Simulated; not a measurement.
Entries from a set of simulations; values are calculated unless marked as measured. Some values are withheld and marked by numbers in brackets.

```
! title: Al2O3 (Corundum, R-3c): from the cell to its phonons
! method: DFT PBE, scalar-relativistic, plane waves, PAW; PAW set soft_1
! program: unnamed code
! settings of one run: cutoff 420 eV, 6×6×6 k-mesh, 2×2×2 q-mesh, fixed occupations, PAW set soft 1
! cost: 4 runs, 4.9 min in all on 4 threads of Arm Neoverse V1, shared host (the runs of this entry)
! notes: The program’s warnings: phonon interpolation lacks quadrupole term. The program warns that the interpolation holds no quadrupole term, so branches close to Γ can be off in this crystal. These are harmonic frequencies at zero temperature: anharmonic shifts, linewidths and thermal expansion are left out.
! space group after relaxation (within 0.01 Å): R-3c
! volume per atom: 8.76 Å³
! gap on the k-mesh: 5.86 eV
! highest optical mode at the zone centre (no LO-TO term): [1]
! top of the zone-centre spectrum with the field: 863 cm⁻¹
! lowest optical zone-centre mode: 285 cm⁻¹
! mean high-frequency dielectric constant: 3.27
! mean static dielectric constant: 10.9
! largest Born charge (third of the trace): 2.99 e
! lowest mode on the q mesh (acoustic modes at Γ apart): 209 cm⁻¹
! highest frequency on the path or at a solved wavevector: 863 cm⁻¹
! zero-point energy per atom: 88.4 meV
! heat capacity at 300 K: 16.4 J/(mol atoms K)
! vibrational entropy at 300 K: 11.1 J/(mol atoms K)
! Debye temperature (second moment): 933 K
! imaginary modes on the 2×2×2 q mesh: none
CELL_PARAMETERS angstrom
2.40400 1.38795 4.37383
-2.40400 1.38795 4.37383
0.00000 -2.77590 4.37383
ATOMIC_POSITIONS crystal
Al 0.35213 0.35213 0.35213
Al 0.14787 0.14787 0.14787
Al 0.64787 0.64787 0.64787
Al 0.85213 0.85213 0.85213
O 0.55616 0.94384 0.25000
O 0.25000 0.55616 0.94384
O 0.94384 0.25000 0.55616
O 0.44384 0.05616 0.75000
O 0.75000 0.44384 0.05616
O 0.05616 0.75000 0.44384
```

**Question.** What are the withheld values?

[1] highest optical mode at the zone centre (no LO-TO term) (Al2O3 (Corundum, R-3c)): 719 cm⁻¹. Without the field, the optical modes at Γ span 285 to 719 cm⁻¹.

[Logs are printed without paths, hosts, clocks, repeated set-up lines and the standing remarks that a program may print on its own settings, such as how far it seeks lower states.]

[Hosts, paths, dates, database ids (printed as entryN), source tags and the programs' standing remarks are cut or masked in the printed files.]
